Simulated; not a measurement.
# Optical spectrum of Ba2SrP2 (model structure), level by level

Aim: to see which settings the spectrum of Ba2SrP2 (model structure) depends on, and what each costs. The structure is a model built here, which may or may not match a known phase.

Method: DFT, PBE, plane-wave PAW, default files, scalar-relativistic, independent-particle optical response without local fields.

### Step 1. The structure

The cell holds 5 atoms: 2 Ba, 1 Sr and 2 P. Its edges and angles: a = 4.263 Å, b = 4.263 Å, c = 36.834 Å, α = 90.0°, β = 90.0°, γ = 120.0°. All N replaced by P in a single layer of Ba2SrN2. Vacuum lies along c. The height across the vacuum is the one that the program set for its solve, not the one typed.

### Step 2. Relaxation

The structure was built or cut out here, so it is relaxed before any spectrum is computed.

This step: DFT, PBE, plane-wave PAW, default files, scalar-relativistic, relaxation.

The input, input.yaml:

```yaml
crystal:
  lattice:
    - [4.26264815, 0.0, 0.0]
    - [-2.13132408, 3.69156159, 0.0]
    - [0.0, 0.0, 22.00948249]
  atoms:
    - { symbol: Ba, position: [0.0, 0.0, 0.35194578] }
    - { symbol: Ba, position: [0.33333333, 0.66666667, 0.64805422] }
    - { symbol: Sr, position: [0.66666667, 0.33333333, 0.5] }
    - { symbol: P, position: [0.0, 0.0, 0.58364495] }
    - { symbol: P, position: [0.33333333, 0.66666667, 0.41635505] }
  periodic: [true, true, false]
kpoints:
  mp_grid: { grid: [7, 7, 1] }
scf:
  occupations: { method: fermi_dirac, width: 0.05 }
hamiltonian:
  xc: pbe
  pseudopotentials: { kind: paw }
output:
  forces: true
  stress: true
relax:
  f_tol: 0.02
  max_steps: 50
  cell: {}
```

Command:

```
> dft run input.yaml --threads 4 --pin off --max-ram 8192MiB --backend cpu --events-out ev --progress --plain --runs-dir out
```

Numbers of over 12 decimals in the logs are rounded to 6 here.

Output:

```text
[...]
cell:  # Å, volume = 703.9400 Å³
    - [4.697597, 3.181307777562386e-9, 0]
    - [-2.348799, 4.068239, 0]
    - [0, 0, 36.834387]
  atoms:
    - { symbol: Ba, position: [4.97302116611084e-19, -1.0853579250276223e-17, 0.211643] }
    - { symbol: Ba, position: [0.333333, 0.666667, 0.385882] }
    - { symbol: Sr, position: [0.666667, 0.333333, 0.298763] }
    - { symbol: P, position: [0, -1.1068280467644552e-17, 0.348927] }
    - { symbol: P, position: [0.333333, 0.666667, 0.248599] }
[key lines of the parts left out:]
SCF converged after 6 iterations
Free energy (F): -16959.165967 eV
Fermi energy:    -1.583744 eV
P = ½ c Tr σ = 0.0454 N/m
```

The job ended after 14 s (4 threads of Intel Xeon Platinum 8488C (Sapphire Rapids), shared host; peak memory 1.1 GiB).

With the open boundary the program solves in a cell lengthened to 36.8 Å along the normal; volumes below are of that cell.

The steps of the relaxation:

```csv
step,energy less that of the first step (eV),largest force component (eV/Å),volume (Å³)
1,0.0000,1.3462,579.62
2,-0.4904,0.4834,605.48
3,-0.7075,0.2247,644.75
4,-0.8024,0.1292,693.16
5,-0.8081,0.0310,701.70
6,-0.8085,0.0096,703.94
7*,-0.8156,0.0096,703.94
```

Relaxation steps marked * repeat the geometry before them on a plane-wave basis chosen anew for their cell, so energy and pressure can jump there.

The run keeps the 12 symmetry operations that it works with, so distortions that break them were not tested.

```csv
cell as run,before,after,change
a (Å),4.263,4.698,+10.2 %
b (Å),4.263,4.698,+10.2 %
```

The atoms that moved most (Å, along periodic axes as changes of fractional coordinates times the final cell, across vacuum about the mean position):

```csv
atom,dx,dy,dz,length
Ba1,0.000,0.000,0.050,0.050
Ba2,0.000,0.000,-0.050,0.050
P4,0.000,0.000,0.007,0.007
P5,0.000,0.000,-0.007,0.007
```

The relaxation ends with a largest force component of 0.0096 eV/Å.

### Step 3. Spectrum

The spectrum is a sum over vertical transitions between filled and empty bands at the fixed density, so many empty bands are needed.

This step: DFT, PBE, plane-wave PAW, default files, scalar-relativistic, independent-particle optical response without local fields.

The input, input.yaml:

```yaml
crystal:
  lattice:
    - [4.6975974202, 3.2e-09, 0.0]
    - [-2.3487987128, 4.068238701, 0.0]
    - [0.0, 0.0, 21.42]
  atoms:
    - { symbol: Ba, position: [0.0, 0.0, 0.3501872112] }
    - { symbol: Ba, position: [0.3333333333, 0.6666666667, 0.6498127888] }
    - { symbol: Sr, position: [0.6666666667, 0.3333333333, 0.5] }
    - { symbol: P, position: [0.0, 0.0, 0.5862630805] }
    - { symbol: P, position: [0.3333333333, 0.6666666667, 0.4137369195] }
kpoints:
  mp_grid: { grid: [7, 7, 1] }
scf:
  occupations: { method: gaussian, width: 0.02 }
hamiltonian:
  xc: pbe
  pseudopotentials: { kind: paw }
output:
  optics:
    e_range: [0, 20]
    de: 0.05
    sigma: 0.05
    nscf_kmesh: { grid: [9, 9, 1] }
    bands: { spectra_wanted_up_to: 20 }
```

Output:

```text
[...]
Crystal: 5 atoms, lattice volume = 409.356 Å³
Basis set: ecut = 420 eV, 7985 PW (Γ)
Bands: 25, of which v1, the nominal top of the filled ones, is band 20 counted from 1 (19 counted from 0)
[...]
k-points: 8 of 49
[...]
SCF 1 converged in 11 iterations: F = -16959.164859 eV  dr2 = 6.45e-13
[...]
SCF converged after 11 iterations
Free energy (F): -16959.164859 eV
[...]
Fermi energy:    1.833318 eV
[...]
(head of the table of spectra)
# eps_inf(xx yy zz) = 6.412880 6.412880 5.587664
# eps_inf_bands = all
# eps_inf_summed_bands(xx yy zz) = 6.408577 6.408577 5.583438
# eps_inf_completed(xx yy zz) = 6.412880 6.412880 5.587664
# k_sum = mesh_cells
# eps2_relative_error = 0.0007
# eps_inf_relative_error = 0.0037
# f_sum_n_eff(xx yy zz) = 37.343503 37.343503 37.457364 of n_electrons = 40.000000
# f_sum_n_eff_momentum_only(xx yy zz) = 37.340993 37.340993 37.275348
# n_bands = 155
# n_bands_set_by = photon_energy
# valid_up_to_ev = 22.883727
# evaluated_top_ev = 59.400000
# all_electron_strengths = true
# band_completion = completed
# lanczos_steps = 6
# wanted_up_to_ev = 20.000000
# change_inside_cells = 0.0001 (estimated)
```

The job ended after 89 s (4 threads; peak memory 2.4 GiB).

Numbers from this step:

* static polarisability along x: 9.227 Å
* onset (0.5 % absorbance, or the direct gap if higher): 0.4509 eV
* strongest absorbance peak: 2.427 eV
* peak absorbance: 16.11 %
* least direct gap on the mesh: 0.4509 eV
* bands summed: 155
* spectra valid up to: 22.88 eV
* program's estimate of the k-sum error in Im epsilon: 0.07 %
* electrons in the f-sum: 37.34

The absorbance of the free sheet, E ∥ x or y has structure finer than the step of the table below, so its rows give means over 0.5 eV, whole bins alone (the curve runs from 0 to 20 eV). Peaks (eV: height): 2.45: 15.6, 2.65: 14.8, 4.15: 13.8, 4.75: 15.4, 5.05: 15.8, 5.40: 15.6, 17.95: 14.7.

Absorbance of the free sheet, E ∥ x or y against photon energy; means over each step:

photon energy (eV), absorbance of the free sheet, E ∥ x or y (%) and a bar:
```
      0.5        1.0 
      1.0        2.5 ###
      1.5        3.4 #####
      2.0        5.9 ###########
      2.5       12.3 ##########################
      3.0       12.0 #########################
      3.5        9.5 ###################
      4.0       11.7 ########################
      4.5       12.5 ##########################
      5.0       14.3 ##############################
      5.5       14.1 ##############################
      6.0       10.9 ######################
      6.5       12.0 #########################
      7.0        8.6 #################
      7.5        6.9 #############
      8.0        5.1 #########
      8.5        3.7 ######
      9.0        3.1 #####
      9.5        3.3 #####
     10.0        3.4 #####
     10.5        3.3 #####
     11.0        3.8 ######
     11.5        3.8 ######
     12.0        3.5 ######
     12.5        3.4 #####
     13.0        3.0 ####
     13.5        2.4 ###
     14.0        3.2 #####
     14.5        8.6 #################
     15.0        8.2 ################
     15.5        7.3 ##############
     16.0        8.7 #################
     16.5       10.0 ####################
     17.0        7.9 ###############
     17.5       10.8 ######################
     18.0       13.5 ############################
     18.5        9.6 ###################
     19.0        9.0 ##################
     19.5        6.1 ###########
```

### Step 4. Functional LDA

Another local or semilocal functional on the same cell shows how much of the result is the choice of functional.

This step: DFT, LDA, plane-wave PAW, default files, scalar-relativistic, independent-particle optical response without local fields.

input.yaml: that of step 3 with these lines changed.

```diff
@@ -16,3 +16,3 @@
 hamiltonian:
-  xc: pbe
+  xc: lda
   pseudopotentials: { kind: paw }
```

Output:

```text
[...]
Crystal: 5 atoms, lattice volume = 409.356 Å³
Basis set: ecut = 420 eV, 7985 PW (Γ)
Bands: 25, of which v1, the nominal top of the filled ones, is band 20 counted from 1 (19 counted from 0)
[...]
k-points: 8 of 49
[...]
SCF 1 converged in 10 iterations: F = -16459.694386 eV  dr2 = 8.91e-12
[...]
SCF converged after 10 iterations
Free energy (F): -16459.694386 eV
[...]
Fermi energy:    1.590660 eV
[...]
(head of the table of spectra)
# eps_inf(xx yy zz) = 6.734830 6.734830 5.633671
# eps_inf_bands = all
# eps_inf_summed_bands(xx yy zz) = 6.730515 6.730515 5.629429
# eps_inf_completed(xx yy zz) = 6.734830 6.734830 5.633671
# k_sum = mesh_cells
# eps2_relative_error = 0.0007
# eps_inf_relative_error = 0.0038
# f_sum_n_eff(xx yy zz) = 37.319146 37.319146 37.426010 of n_electrons = 40.000000
# f_sum_n_eff_momentum_only(xx yy zz) = 37.397512 37.397512 37.335279
# n_bands = 155
# n_bands_set_by = photon_energy
# valid_up_to_ev = 22.988076
# evaluated_top_ev = 59.350000
# all_electron_strengths = true
# band_completion = completed
# lanczos_steps = 5
# wanted_up_to_ev = 20.000000
# change_inside_cells = 0.0001 (estimated)
```

Elapsed: 89 s, on 4 threads; peak memory 2.5 GiB; 5.5 min of CPU time.

Read-outs, printed or worked out from the files:

* static polarisability along x: 9.775 Å
* onset (0.5 % absorbance, or the direct gap if higher): 0.4663 eV
* strongest absorbance peak: 2.398 eV
* peak absorbance: 17.97 %
* least direct gap on the mesh: 0.4663 eV
* spectra valid up to: 22.99 eV
* electrons in the f-sum: 37.32

The absorbance of the free sheet has structure finer than the step of the table below, so its rows give means over 1 eV, whole bins alone (the curve runs from 0 to 20 eV). Peaks (eV: height): base run 2.5: 15.6, 2.6: 14.8, 4.2: 13.8, 4.8: 15.4, 5.0: 15.8, 5.4: 15.6, 17.9: 14.7; functional LDA 2.4: 18.0, 4.1: 14.6, 4.7: 15.5, 5.0: 15.0, 5.4: 15.2, 6.2: 14.2, 17.9: 15.2.

The runs together. The absorbance of the free sheet by photon energy; means over each step:

```csv
photon energy (eV),base run (%),functional LDA (%)
1,2.54,2.92
2,6.89,7.73
3,11.5,11.6
4,11.2,11.5
5,13.9,14.1
6,12.1,12.0
7,8.77,8.05
8,5.37,4.93
9,3.15,3.12
10,3.28,3.23
11,3.82,3.79
12,3.51,3.32
13,2.93,2.85
14,4.42,5.16
15,7.88,7.67
16,9.13,9.17
17,8.75,8.86
18,11.9,11.8
19,8.74,8.43
```

The static polarisability goes from 9.23 to 9.78 Å, the least direct gap goes from 0.451 to 0.466 eV, the onset goes from 0.451 to 0.466 eV and the strongest peak goes from 2.43 to 2.40 eV, at about the same cost.

### Step 5. Spin-orbit coupling

Does spin-orbit coupling matter here? It needs spinor wave functions, so it costs several times more.

This step: DFT, PBE, plane-wave PAW, default files, with spin-orbit coupling, independent-particle optical response without local fields.

input.yaml: that of step 4 with these lines changed.

```diff
@@ -16,4 +16,7 @@
 hamiltonian:
-  xc: lda
-  pseudopotentials: { kind: paw }
+  xc: pbe
+  pseudopotentials: { kind: paw_fr }
+magnetization:
+  noncollinear: true
+  spin_orbit: true
 output:
```

Output:

```text
Engine: dft, x86_64-unknown-linux-gnu
Pseudopotentials: kind: paw_fr
Pseudopotential: Ba, paw_fr, valence charge 10, recommended cutoff 420 eV (normal), Ba.paw#standard-fr
Pseudopotential: Sr, paw_fr, valence charge 10, recommended cutoff 420 eV (normal), Sr.paw#standard-fr
Pseudopotential: P, paw_fr, valence charge 5, recommended cutoff 420 eV (normal), P.paw#standard-fr
Functional definition: PBE
  parameter kappa = 0.804
  parameter beta = 0.066725
  exchange = pbe_x(kappa = kappa, mu = beta*pi^2/3)
  correlation = pbe_c(beta = beta)
non-collinear run that drives no moment, with spin-orbit: no starting moment large enough to seed its density (crystal.atoms[].spin), no starting occupations that ask for one, no magnetisation constraint and no magnetic field, so the semilocal B_xc is pinned to zero
Crystal: 5 atoms, lattice volume = 409.356 Å³
Basis set: ecut = 420 eV, 7985 PW (Γ)
Bands: 50, of which v1, the nominal top of the filled ones, is band 40 counted from 1 (39 counted from 0)
Symmetry: 12 space group operations + 12 with time reversal
Magnetic group: BNS 164.86 (UNI 1316), of the structure as read, at distance tolerance 7.4e-5 Å
k-points: 8 of 49
Projection manifold: j_resolved (fully-relativistic pseudo-atomic orbitals)
Non-local potential: Ba, projectors of the file, l = 0: 3, l = 1: 4, l = 2: 4, l = 3: 4
Non-local potential: Sr, projectors of the file, l = 0: 3, l = 1: 4, l = 2: 4
Non-local potential: P, projectors of the file, l = 0: 2, l = 1: 4, l = 2: 4
PAW form: soft (Blöchl's): semilocal exchange-correlation on the pseudo side does not see the compensation charge
PAW one-centre angular grid: Ba, 194 points (default); XC on 64 Gauss nodes
PAW one-centre angular grid: Sr, 110 points (default); XC on 64 Gauss nodes
PAW one-centre angular grid: P, 110 points (default); XC on 64 Gauss nodes
Initial density: superposition of atomic densities (neutral atoms: chi_scale 0, normalization atom)
Initial wavefunctions: pseudopotential atomic-orbital guess
Functional: x = pbe(κ = 0.804, μ = 0.219515), c = pbe(β = 0.066725)
SCF iter   1: F=—  HF=-16973.801040 eV  |F-HF|=—  |Δ(HF+E_count)|=         —  Δρ=2.65e-2  dr2=1.59e1  dr2_m=0.00e0 (ungated)  ethr=3.10e-3  |M|=0.00e0 ∫|m|=0.00e0 μB  |m|>n=0.0e0 m-floor=0.0e0 τ_xc=0.0e0  β_m=0.30  ⟨swp⟩=15.6  Hψ=1378  notcnv=0
preconditioner: auto → Resta (q_TF=auto, 1.852 Å⁻¹)  ε∞=1.9  [insulator: Δε(μ)=2.895 eV  Ē_g=10.244 eV  σ=0.020 eV  W_gap=1.00  n_scr=54 (ndim 8)  ℏωp=9.7 eV  f_vac=0.439  D(μ)=0.00/eV (n_scr^D=0)  ε∞_Penn≈1.9  vacuum switching on, ρ_ref=7.6e-3 e/Å³]
spin=Noncollinear: Resta preconditioning applied to the charge; magnetization (m_x, m_y, m_z) channels mix plain (no charge-response kernel on spin).
SCF iter   2: F=—  HF=-16970.077287 eV  |F-HF|=—  |Δ(HF+E_count)|=    3.72e0  Δρ=1.32e-2  dr2=2.96e0  dr2_m=0.00e0 (ungated)  ethr=3.10e-3  |M|=0.00e0 ∫|m|=0.00e0 μB  |m|>n=0.0e0 m-floor=0.0e0 τ_xc=0.0e0  β_m=0.39  ⟨swp⟩=5.6  Hψ=466  notcnv=0  defer=34
SCF iter   3: F=—  HF=-16969.327471 eV  |F-HF|=—  |Δ(HF+E_count)|=   7.50e-1  Δρ=6.82e-3  dr2=3.23e-1  dr2_m=0.00e0 (ungated)  ethr=3.10e-3  |M|=0.00e0 ∫|m|=0.00e0 μB  |m|>n=0.0e0 m-floor=0.0e0 τ_xc=0.0e0  β_m=0.53  ⟨swp⟩=6.0  Hψ=419  notcnv=0  defer=34
SCF iter   4: F=—  HF=-16969.313093 eV  |F-HF|=—  |Δ(HF+E_count)|=   1.44e-2  Δρ=2.57e-3  dr2=1.59e-1  dr2_m=0.00e0 (ungated)  ethr=8.07e-4  |M|=0.00e0 ∫|m|=0.00e0 μB  |m|>n=0.0e0 m-floor=0.0e0 τ_xc=0.0e0  β_m=0.72  ⟨swp⟩=5.5  Hψ=392  notcnv=0  defer=36
SCF iter   5: F=—  HF=-16969.380388 eV  |F-HF|=—  |Δ(HF+E_count)|=   6.73e-2  Δρ=2.74e-3  dr2=7.72e-1  dr2_m=0.00e0 (ungated)  ethr=3.97e-4  |M|=0.00e0 ∫|m|=0.00e0 μB  |m|>n=0.0e0 m-floor=0.0e0 τ_xc=0.0e0  β_m=0.49  ⟨swp⟩=7.9  Hψ=471  notcnv=0  defer=44  recentre
SCF iter   6: F=—  HF=-16969.305093 eV  |F-HF|=—  |Δ(HF+E_count)|=   7.53e-2  Δρ=6.14e-4  dr2=3.54e-3  dr2_m=0.00e0 (ungated)  ethr=3.97e-4  |M|=0.00e0 ∫|m|=0.00e0 μB  |m|>n=0.0e0 m-floor=0.0e0 τ_xc=0.0e0  β_m=0.67  ⟨swp⟩=6.8  Hψ=425  notcnv=0  defer=42
SCF iter   7: F=—  HF=-16969.306697 eV  |F-HF|=—  |Δ(HF+E_count)|=   1.60e-3  Δρ=1.63e-4  dr2=3.79e-4  dr2_m=0.00e0 (ungated)  ethr=8.84e-6  |M|=0.00e0 ∫|m|=0.00e0 μB  |m|>n=0.0e0 m-floor=0.0e0 τ_xc=0.0e0  β_m=0.67  ⟨swp⟩=4.8  Hψ=320  notcnv=0  defer=40
SCF iter   8: F=—  HF=-16969.306923 eV  |F-HF|=—  |Δ(HF+E_count)|=   2.26e-4  Δρ=4.03e-5  dr2=6.85e-5  dr2_m=0.00e0 (ungated)  ethr=9.47e-7  |M|=0.00e0 ∫|m|=0.00e0 μB  |m|>n=0.0e0 m-floor=0.0e0 τ_xc=0.0e0  β_m=0.84  ⟨swp⟩=2.9  Hψ=276  notcnv=0  defer=40
SCF iter   9: F=—  HF=-16969.306954 eV  |F-HF|=—  |Δ(HF+E_count)|=   3.03e-5  Δρ=3.59e-5  dr2=7.39e-5  dr2_m=0.00e0 (ungated)  ethr=1.71e-7  |M|=0.00e0 ∫|m|=0.00e0 μB  |m|>n=0.0e0 m-floor=0.0e0 τ_xc=0.0e0  β_m=0.85  ⟨swp⟩=3.1  Hψ=294  notcnv=0  defer=40
SCF iter  10: F=—  HF=-16969.306946 eV  |F-HF|=—  |Δ(HF+E_count)|=   7.90e-6  Δρ=7.07e-6  dr2=2.82e-6  dr2_m=0.00e0 (ungated)  ethr=1.71e-7  |M|=0.00e0 ∫|m|=0.00e0 μB  |m|>n=0.0e0 m-floor=0.0e0 τ_xc=0.0e0  β_m=0.93  ⟨swp⟩=2.0  Hψ=224  notcnv=0  defer=40
SCF iter  11: F=—  HF=-16969.307073 eV  |F-HF|=—  |Δ(HF+E_count)|=   1.27e-4  Δρ=1.22e-6  dr2=8.18e-8  dr2_m=0.00e0 (ungated)  ethr=7.05e-9  |M|=0.00e0 ∫|m|=0.00e0 μB  |m|>n=0.0e0 m-floor=0.0e0 τ_xc=0.0e0  β_m=0.94  ⟨swp⟩=2.4  Hψ=248  notcnv=0  defer=40
SCF iter  12: F=—  HF=-16969.307073 eV  |F-HF|=—  |Δ(HF+E_count)|=   3.23e-9  Δρ=3.95e-7  dr2=2.46e-9  dr2_m=0.00e0 (ungated)  ethr=2.05e-10  |M|=0.00e0 ∫|m|=0.00e0 μB  |m|>n=0.0e0 m-floor=0.0e0 τ_xc=0.0e0  β_m=0.95  ⟨swp⟩=3.4  Hψ=344  notcnv=0  defer=40
SCF iter  13: F=—  HF=-16969.307073 eV  |F-HF|=—  |Δ(HF+E_count)|=  2.98e-10  Δρ=1.59e-7  dr2=5.52e-10  dr2_m=0.00e0 (ungated)  ethr=6.15e-12  |M|=0.00e0 ∫|m|=0.00e0 μB  |m|>n=0.0e0 m-floor=0.0e0 τ_xc=0.0e0  β_m=0.83  ⟨swp⟩=2.9  Hψ=320  notcnv=0  defer=40
SCF iter  14: F=—  HF=-16969.307073 eV  |F-HF|=—  |Δ(HF+E_count)|=  5.46e-11  Δρ=2.87e-8  dr2=3.83e-11  dr2_m=0.00e0 (ungated)  ethr=1.38e-12  |M|=0.00e0 ∫|m|=0.00e0 μB  |m|>n=0.0e0 m-floor=0.0e0 τ_xc=0.0e0  β_m=0.88  ⟨swp⟩=2.0  Hψ=230  notcnv=0  defer=40
SCF iter  15: F=-16969.307073 eV  HF=-16969.307073 eV  |F-HF|=3.64e-12  |Δ(HF+E_count)|=  1.09e-11  Δρ=9.28e-9  dr2=1.59e-12  dr2_m=0.00e0 (ungated)  ethr=1.00e-12  |M|=0.00e0 ∫|m|=0.00e0 μB  |m|>n=0.0e0 m-floor=0.0e0 τ_xc=0.0e0  ⟨swp⟩=25.4  Hψ=1517  notcnv=0
SCF 1 converged in 15 iterations: F = -16969.307073 eV  dr2 = 1.59e-12
[...]
NSCF: frozen V_eff on 12 k-points
```

Run time: 25 min. Hardware: 4 threads; peak memory 5.6 GiB.

The column dr2 measures how far the density is from self-consistency, as an energy; F and HF (Harris–Foulkes) agree once it is small.

The run was cut off at the time limit after its SCF cycle had converged; no result of it is taken.

(Part 1 of 2 ends here.)

[Logs are printed without paths, hosts, clocks, repeated set-up lines and the standing remarks that a program may print on its own settings, such as how far it seeks lower states.]

[Hosts, paths, dates, database ids (printed as entryN), source tags and the programs' standing remarks are cut or masked in the printed files.]
